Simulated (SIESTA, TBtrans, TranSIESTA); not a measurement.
## Transport through point contact of two Au(111) tips, apexes (Au and Au) 2.95 Å apart as built, 3 x 3 cell (relaxed at zero bias, lead layers held)

The experiment to be met: in break junctions of the monovalent metals, Au among them, the last plateau before tunnelling lies close to 1 G0 and is taken as a one-atom contact (Quantum properties of atomic-sized conductors (review, 2002), arXiv cond-mat/0208239). Aim: how much does the transmission of point contact of two Au(111) tips, apexes (Au and Au) 2.95 Å apart as built, 3 x 3 cell (relaxed at zero bias, lead layers held) hang on the level of theory, and what does each level cost? The current runs along the third cell vector; the first and last atoms are layers of the leads.

Main program and level: SIESTA 5.4.2, TBtrans 5.4.2 and TranSIESTA 5.4.2; PBE, numerical atomic orbitals (SZP), PseudoDojo norm-conserving files converted to PSML; other levels are named step by step, in the first sound run; inputs show where later runs differ.

### 1. Set-up

The cell holds 71 atoms: 71 Au. Cell: a = 8.846 Å, b = 8.846 Å, c = 26.785 Å, α = 90.0°, β = 90.0°, γ = 60.0°. Regions: left electrode layer, 27 atoms (27 Au); scattering region, 17 atoms (17 Au); right electrode layer, 27 atoms (27 Au). The structure's axis is c.

### 2. Relaxing the channel

Contact distances set the coupling to the leads, so they are relaxed before any transport step; the lead layers are held so that they stay copies of the electrode cell.

Contents of RELAX.fdf:

```
SystemLabel RELAX
NumberOfAtoms 71
NumberOfSpecies 1
%block ChemicalSpeciesLabel
  1 79 Au
%endblock ChemicalSpeciesLabel
LatticeConstant 1.0 Ang
%block LatticeVectors
  8.845906 0.000000 0.000000
  4.422953 7.660779 0.000000
  0.000000 0.000000 26.784751
%endblock LatticeVectors
AtomicCoordinatesFormat Ang
%block AtomicCoordinatesAndAtomicSpecies
  0.000000 0.000000 1.203775 1
  1.474318 2.553593 1.203775 1
  2.948635 5.107186 1.203775 1
  2.948635 0.000000 1.203775 1
  4.422953 2.553593 1.203775 1
  5.897271 5.107186 1.203775 1
  5.897271 0.000000 1.203775 1
  7.371588 2.553593 1.203775 1
  8.845906 5.107186 1.203775 1
  1.474318 0.851198 3.611326 1
  2.948635 3.404791 3.611326 1
  4.422953 5.958384 3.611326 1
  4.422953 0.851198 3.611326 1
  5.897271 3.404791 3.611326 1
  7.371588 5.958384 3.611326 1
  7.371588 0.851198 3.611326 1
  8.845906 3.404791 3.611326 1
  10.320223 5.958384 3.611326 1
  2.948635 1.702395 6.018877 1
  4.422953 4.255988 6.018877 1
  5.897271 6.809581 6.018877 1
  5.897271 1.702395 6.018877 1
  7.371588 4.255988 6.018877 1
  8.845906 6.809581 6.018877 1
  8.845906 1.702395 6.018877 1
  10.320223 4.255988 6.018877 1
  11.794541 6.809581 6.018877 1
  5.897271 5.107186 8.426427 1
  4.422953 2.553593 8.426427 1
  7.371588 2.553593 8.426427 1
  5.897271 3.404791 10.713600 1
  5.897271 3.404791 13.663600 1
  5.897271 5.107186 15.950773 1
  4.422953 2.553593 15.950773 1
  7.371588 2.553593 15.950773 1
  2.948635 1.702395 18.358324 1
  4.422953 4.255988 18.358324 1
  5.897271 6.809581 18.358324 1
  5.897271 1.702395 18.358324 1
  7.371588 4.255988 18.358324 1
  8.845906 6.809581 18.358324 1
  8.845906 1.702395 18.358324 1
  10.320223 4.255988 18.358324 1
  11.794541 6.809581 18.358324 1
  0.000000 0.000000 20.765875 1
  1.474318 2.553593 20.765875 1
  2.948635 5.107186 20.765875 1
  2.948635 0.000000 20.765875 1
  4.422953 2.553593 20.765875 1
  5.897271 5.107186 20.765875 1
  5.897271 0.000000 20.765875 1
  7.371588 2.553593 20.765875 1
  8.845906 5.107186 20.765875 1
  1.474318 0.851198 23.173425 1
  2.948635 3.404791 23.173425 1
  4.422953 5.958384 23.173425 1
  4.422953 0.851198 23.173425 1
  5.897271 3.404791 23.173425 1
  7.371588 5.958384 23.173425 1
  7.371588 0.851198 23.173425 1
  8.845906 3.404791 23.173425 1
  10.320223 5.958384 23.173425 1
  2.948635 1.702395 25.580976 1
  4.422953 4.255988 25.580976 1
  5.897271 6.809581 25.580976 1
  5.897271 1.702395 25.580976 1
  7.371588 4.255988 25.580976 1
  8.845906 6.809581 25.580976 1
  8.845906 1.702395 25.580976 1
  10.320223 4.255988 25.580976 1
  11.794541 6.809581 25.580976 1
%endblock AtomicCoordinatesAndAtomicSpecies
XC.Functional GGA
XC.Authors PBE
PAO.BasisSize SZP
PAO.EnergyShift 0.01 Ry
PAO.SplitNorm 0.15
Mesh.Cutoff 300 Ry
ElectronicTemperature 800 K
Spin non-polarized
MaxSCFIterations 100
SCF.MustConverge false
SCF.DM.Tolerance 0.0002
SCF.H.Tolerance 0.002 eV
SCF.Mixer.Method Pulay
SCF.Mixer.Weight 0.05
SCF.Mixer.History 10
WriteMullikenPop 1
%block kgrid.MonkhorstPack
  4 0 0 0.0
  0 4 0 0.0
  0 0 2 0.0
%endblock kgrid.MonkhorstPack
MD.TypeOfRun Broyden
MD.Steps 30
MD.MaxForceTol 0.05 eV/Ang
MD.MaxDispl 0.15 Ang
Geometry.Must.Converge false
WriteForces true
WriteMDXmol true
%block Geometry.Constraints
  atom [1 -- 27]
  atom [36 -- 71]
%endblock Geometry.Constraints
```

Command:

```console
$ OMP_NUM_THREADS=1 mpirun -n 8 siesta RELAX.fdf > relax.out
```

Log:

```text
[set-up: chosen lines alone; mixer, timer, moment and ruler lines and repeats of a warning are left out throughout]
                           *  WELCOME TO SIESTA  *
reinit: Reading from file RELAX.fdf
reinit: System Label: RELAX
Semicore shell(s) with  8 electrons included in the valence for Au
%block PAO.Basis                 # Define Basis set
# WARNING: This information might be incomplete!
Au                    5                    # Species label, number of l-shells
 n=5   0   1                         # n, l, Nzeta
   2.437
   1.000
 n=6   0   1                         # n, l, Nzeta
   6.130
   1.000
 n=5   1   1                         # n, l, Nzeta
   2.867
   1.000
 n=6   1   1                         # n, l, Nzeta
   6.130
   1.000
 n=5   2   1                         # n, l, Nzeta
   4.668
   1.000
%endblock PAO.Basis
siesta: System type = bulk
initatomlists: Number of atoms, orbitals, and projectors:     71   923  1775
redata: Spin configuration                          = none
redata: Mesh Cutoff                                 =   300.0000 Ry
redata: Max. number of SCF Iter                     =      100
Total number of electrons:  1349.000000
siesta: k-grid: Number of k-points = 23
  [ 1 -- 27 ]
  [ 36 -- 71 ]
                        Begin Broyden opt. move =      0
Attempting to read DM from file... Failed...
InitMesh: MESH = 80 x 80 x 288 = 1843200
InitMesh: Mesh cutoff (required, used) =   300.000   301.395 Ry
[...]
iscf     Eharris(eV)        E_KS(eV)     FreeEng(eV)     dDmax    Ef(eV) dHmax(eV)
   scf:    1  -285395.845960  -285876.232077  -285876.560773  0.659926  0.350964 44.536285
   scf:    2  -284521.823712  -285716.040772  -285716.709335  0.494994 -0.183248 70.851594
   scf:    3  -285978.635647  -286087.773309  -286088.245456  0.434630 -0.172597 15.825227
   scf:    4  -286144.400474  -286141.305673  -286141.743283  0.131089 -1.210669 14.662913
   scf:    5  -286151.709420  -286146.730568  -286147.171305  0.009215 -1.238602 12.513393
   scf:    6  -286177.580939  -286166.454280  -286166.901425  0.047536 -1.457604  5.616223
   scf:    7  -286186.731855  -286179.376224  -286179.747141  0.056646 -2.069788  3.970960
   scf:    8  -286181.382717  -286180.539022  -286180.892796  0.011565 -2.190263  3.020891
   scf:    9  -286181.575216  -286181.206507  -286181.553946  0.017884 -2.191952  1.229840
   scf:   10  -286181.334435  -286181.287313  -286181.636682  0.007971 -2.165283  0.652619
   scf:   11  -286181.289884  -286181.299494  -286181.646090  0.004371 -2.195736  0.718416
   scf:   12  -286181.344574  -286181.348230  -286181.693744  0.007256 -2.187177  0.254549
[... 109 or more further cycles, with the geometry moves between them ...]
   scf:   10  -286183.284689  -286183.284695  -286183.621467  0.000119 -2.163342  0.004884
   scf:   11  -286183.284719  -286183.284709  -286183.621468  0.000029 -2.163361  0.001678
SCF Convergence by DM+H criterion
max |DM_out - DM_in|         :     0.0000290508
max |H_out - H_in|      (eV) :     0.0016784534
SCF cycle converged after 11 iterations
[...]
siesta: E_KS(eV) =          -286183.2847
[...]
Max    0.078012    constrained
[...]
[... cut ...]
[...]
outcoor: Relaxed atomic coordinates (Ang):
[...]
siesta: Final energy (eV):
siesta:  Band Struct. =  -45322.866497
siesta:       Kinetic =   81850.095223
siesta:       Hartree =  473457.771987
siesta:         Edftu =       0.000000
siesta:       Eso     =       0.000000
siesta:    Ext. field =       0.000000
siesta:         Exch. =  -47333.355028
siesta:         Corr. =   -2918.035028
siesta:     Bulk bias =       0.000000
siesta:   Exch.-corr. =  -50251.390056
siesta:  Ion-electron =-1038050.157056
siesta:       Ion-ion =  246810.394023
siesta:       Ekinion =       0.000000
siesta: D3 dispersion =       0.000000
siesta:         Total = -286183.285880
siesta:         Fermi =      -2.162818
[...]
WARNING: BASIS_ENTHALPY and BASIS_HARRIS_ENTHALPY files are deprecated. They will be removed in future releases.
[...]
Job completed
Job completed
```

Run time: 2.6 h. Hardware: 8 MPI ranks of Arm Neoverse N1, shared host; peak memory 1.9 GiB.

Step by step:

```
step  energy less that of the first step (eV)
   1                                   0.0000
   3                                  -0.7750
   6                                   2.1961
   8                                   0.8684
  11                                  -0.5916
  13                                  -1.7234
  16                                  -1.8312
  18                                  -1.8413
  21                                  -1.9266
  23                                  -1.9278
```

The atoms that moved most (Å):

```
atom      dx      dy      dz  length
Au31   0.008   0.005  -0.425   0.426
Au32   0.009   0.005   0.410   0.410
Au29   0.059   0.034  -0.263   0.272
Au28   0.003  -0.059  -0.264   0.270
Au30  -0.050   0.032  -0.264   0.270
Au34   0.063   0.037   0.253   0.263
Au35  -0.053   0.034   0.255   0.262
Au33   0.003  -0.063   0.255   0.262
```

This step gave:

| Item | Value |
| --- | --- |
| free energy | -286183.6227 eV |
| Fermi energy | -2.163 eV |
| orbitals | 923 |
| largest force component on a free atom | 0.03830 eV/Å |
| geometry steps | 24 |

The path lists 10 of the run's 24 geometries, picked evenly, with step numbers rebuilt afterwards that can be off by one. From the first geometry to the last the energy changes by -1.93 eV.

### 3. Bulk run of the lead

This step: PBE, numerical atomic orbitals (SZP), PseudoDojo norm-conserving files converted to PSML; periodic bulk run (SIESTA 5.4.2).

System of this step: principal layer of the lead. The cell holds 27 atoms: 27 Au. Cell: a = 8.846 Å, b = 8.846 Å, c = 7.223 Å, α = 90.0°, β = 90.0°, γ = 60.0°. The structure's axis is c.

The half-infinite leads enter through self-energies, which come from the Hamiltonian of one bulk principal layer. This run also gives the lead's Fermi level, to which the junction is matched.

Contents of ELEC.fdf:

```
SystemLabel ELEC
NumberOfAtoms 27
NumberOfSpecies 1
%block ChemicalSpeciesLabel
  1 79 Au
%endblock ChemicalSpeciesLabel
LatticeConstant 1.0 Ang
%block LatticeVectors
  8.845906 0.000000 0.000000
  4.422953 7.660779 0.000000
  0.000000 0.000000 7.222652
%endblock LatticeVectors
AtomicCoordinatesFormat Ang
%block AtomicCoordinatesAndAtomicSpecies
  0.000000 0.000000 1.203775 1
  1.474318 2.553593 1.203775 1
  2.948635 5.107186 1.203775 1
  2.948635 0.000000 1.203775 1
  4.422953 2.553593 1.203775 1
  5.897271 5.107186 1.203775 1
  5.897271 0.000000 1.203775 1
  7.371588 2.553593 1.203775 1
  8.845906 5.107186 1.203775 1
  1.474318 0.851198 3.611326 1
  2.948635 3.404791 3.611326 1
  4.422953 5.958384 3.611326 1
  4.422953 0.851198 3.611326 1
  5.897271 3.404791 3.611326 1
  7.371588 5.958384 3.611326 1
  7.371588 0.851198 3.611326 1
  8.845906 3.404791 3.611326 1
  10.320223 5.958384 3.611326 1
  2.948635 1.702395 6.018877 1
  4.422953 4.255988 6.018877 1
  5.897271 6.809581 6.018877 1
  5.897271 1.702395 6.018877 1
  7.371588 4.255988 6.018877 1
  8.845906 6.809581 6.018877 1
  8.845906 1.702395 6.018877 1
  10.320223 4.255988 6.018877 1
  11.794541 6.809581 6.018877 1
%endblock AtomicCoordinatesAndAtomicSpecies
XC.Functional GGA
XC.Authors PBE
PAO.BasisSize SZP
PAO.EnergyShift 0.01 Ry
PAO.SplitNorm 0.15
Mesh.Cutoff 300 Ry
ElectronicTemperature 300 K
Spin non-polarized
MaxSCFIterations 200
SCF.MustConverge true
SCF.DM.Tolerance 0.0001
SCF.H.Tolerance 0.001 eV
SCF.Mixer.Method Pulay
SCF.Mixer.Weight 0.05
SCF.Mixer.History 10
WriteMullikenPop 1
%block kgrid.MonkhorstPack
  4 0 0 0.0
  0 4 0 0.0
  0 0 14 0.0
%endblock kgrid.MonkhorstPack
Diag.ParallelOverK true
TS.HS.Save true
TS.DE.Save true
```

Command:

```console
$ OMP_NUM_THREADS=1 mpirun -n 8 siesta ELEC.fdf > periodic.lead.out
```

Log:

```text
[set-up: chosen lines alone; mixer, timer, moment and ruler lines and repeats of a warning are left out throughout]
                           *  WELCOME TO SIESTA  *
reinit: Reading from file ELEC.fdf
reinit: System Label: ELEC
Semicore shell(s) with  8 electrons included in the valence for Au
%block PAO.Basis                 # Define Basis set
# WARNING: This information might be incomplete!
Au                    5                    # Species label, number of l-shells
 n=5   0   1                         # n, l, Nzeta
   2.437
   1.000
 n=6   0   1                         # n, l, Nzeta
   6.130
   1.000
 n=5   1   1                         # n, l, Nzeta
   2.867
   1.000
 n=6   1   1                         # n, l, Nzeta
   6.130
   1.000
 n=5   2   1                         # n, l, Nzeta
   4.668
   1.000
%endblock PAO.Basis
siesta: System type = bulk
initatomlists: Number of atoms, orbitals, and projectors:     27   351   675
redata: Spin configuration                          = none
redata: Mesh Cutoff                                 =   300.0000 Ry
redata: Max. number of SCF Iter                     =      200
Total number of electrons:   513.000000
siesta: k-grid: Number of k-points = 124
Attempting to read DM from file... Failed...
InitMesh: MESH = 80 x 80 x 80 = 512000
InitMesh: Mesh cutoff (required, used) =   300.000   301.395 Ry
[...]
iscf     Eharris(eV)        E_KS(eV)     FreeEng(eV)     dDmax    Ef(eV) dHmax(eV)
   scf:    1  -108772.915080  -108799.090424  -108799.135051  0.650392  0.747844  9.307955
   scf:    2  -108811.321723  -108805.261930  -108805.305933  0.013012  0.534540  8.534990
   scf:    3  -108856.224776  -108837.145332  -108837.162608  0.133346 -1.462137  0.081514
   scf:    4  -108837.079736  -108837.116611  -108837.133730  0.003379 -1.516342  0.166145
   scf:    5  -108837.171410  -108837.149587  -108837.167488  0.004017 -1.531061  0.020021
   scf:    6  -108837.139323  -108837.145418  -108837.163491  0.001643 -1.520263  0.072631
   scf:    7  -108837.152718  -108837.149563  -108837.167436  0.001183 -1.525768  0.013930
   scf:    8  -108837.149671  -108837.149618  -108837.167474  0.000076 -1.523349  0.016463
mix: Pulay -- inversion failed, > SVD [rank/size] 3 / 7
   scf:    9  -108837.149876  -108837.149767  -108837.167592  0.000235 -1.526512  0.000714
   scf:   10  -108837.149773  -108837.149770  -108837.167593  0.000012 -1.526546  0.000278
SCF Convergence by DM+H criterion
max |DM_out - DM_in|         :     0.0000123020
max |H_out - H_in|      (eV) :     0.0002778536
SCF cycle converged after 10 iterations
[...]
siesta: E_KS(eV) =          -108837.1498
[...]
Max    0.006502    constrained
[...]
siesta: Final energy (eV):
siesta:  Band Struct. =  -16987.891623
siesta:       Kinetic =   31080.318111
siesta:       Hartree =   19875.081416
siesta:         Edftu =       0.000000
siesta:       Eso     =       0.000000
siesta:    Ext. field =       0.000000
siesta:         Exch. =  -17991.182784
siesta:         Corr. =   -1112.932838
siesta:     Bulk bias =       0.000000
siesta:   Exch.-corr. =  -19104.115622
siesta:  Ion-electron =  -74118.876204
siesta:       Ion-ion =  -66569.557471
siesta:       Ekinion =       0.000000
siesta: D3 dispersion =       0.000000
siesta:         Total = -108837.149770
siesta:         Fermi =      -1.526546
[...]
WARNING: BASIS_ENTHALPY and BASIS_HARRIS_ENTHALPY files are deprecated. They will be removed in future releases.
[...]
Mulliken Atomic Populations:
Atom #   charge [q] valence [e]  Species
     1    -0.000014   19.000014  Au
     2     0.000011   18.999989  Au
     3     0.000011   18.999989  Au
     4     0.000011   18.999989  Au
     5    -0.000006   19.000006  Au
     6     0.000011   18.999989  Au
     7     0.000011   18.999989  Au
     8     0.000011   18.999989  Au
     9    -0.000045   19.000045  Au
    10    -0.000017   19.000017  Au
    11     0.000008   18.999992  Au
    12    -0.000017   19.000017  Au
    13     0.000007   18.999993  Au
    14     0.000007   18.999993  Au
    15     0.000012   18.999988  Au
    16    -0.000017   19.000017  Au
    17     0.000012   18.999988  Au
    18     0.000012   18.999988  Au
    19    -0.000006   19.000006  Au
    20    -0.000006   19.000006  Au
    21    -0.000000   19.000000  Au
    22    -0.000006   19.000006  Au
    23     0.000003   18.999997  Au
    24     0.000003   18.999997  Au
    25    -0.000000   19.000000  Au
    26     0.000003   18.999997  Au
    27     0.000000   19.000000  Au
--------------------
 Total     0.000000
[...]
Job completed
Job completed
```

Run time: 65 s. Hardware: 8 MPI ranks; peak memory 1.6 GiB.

Numbers from this step:

```yaml
free_energy: -108837.1676 eV
fermi_energy: -1.527 eV
orbitals: 351
largest_coupling_past_the_next_principal_layer: 0 eV
```

SIESTA lists orbital radii in bohr. The longest on the lead's atoms, 6.13 bohr, is 3.24 Å, so two such orbitals overlap up to 6.49 Å; the nearest atoms of layers two apart are 9.78 Å apart. The projectors of the pseudopotentials let the Hamiltonian reach a little farther than the overlap.

A principal layer may touch only the next one. The stored Hamiltonian has no element past the next layer.

[end of part 1 of 4]

[Logs are printed without paths, hosts, clocks, repeated set-up lines and the standing remarks that a program may print on its own settings, such as how far it seeks lower states.]

[Hosts, paths, dates, database ids (printed as entryN), source tags and the programs' standing remarks are cut or masked in the printed files.]

[The hand estimate by Mott's formula is printed only where it lies within 25 % of the full integral.]
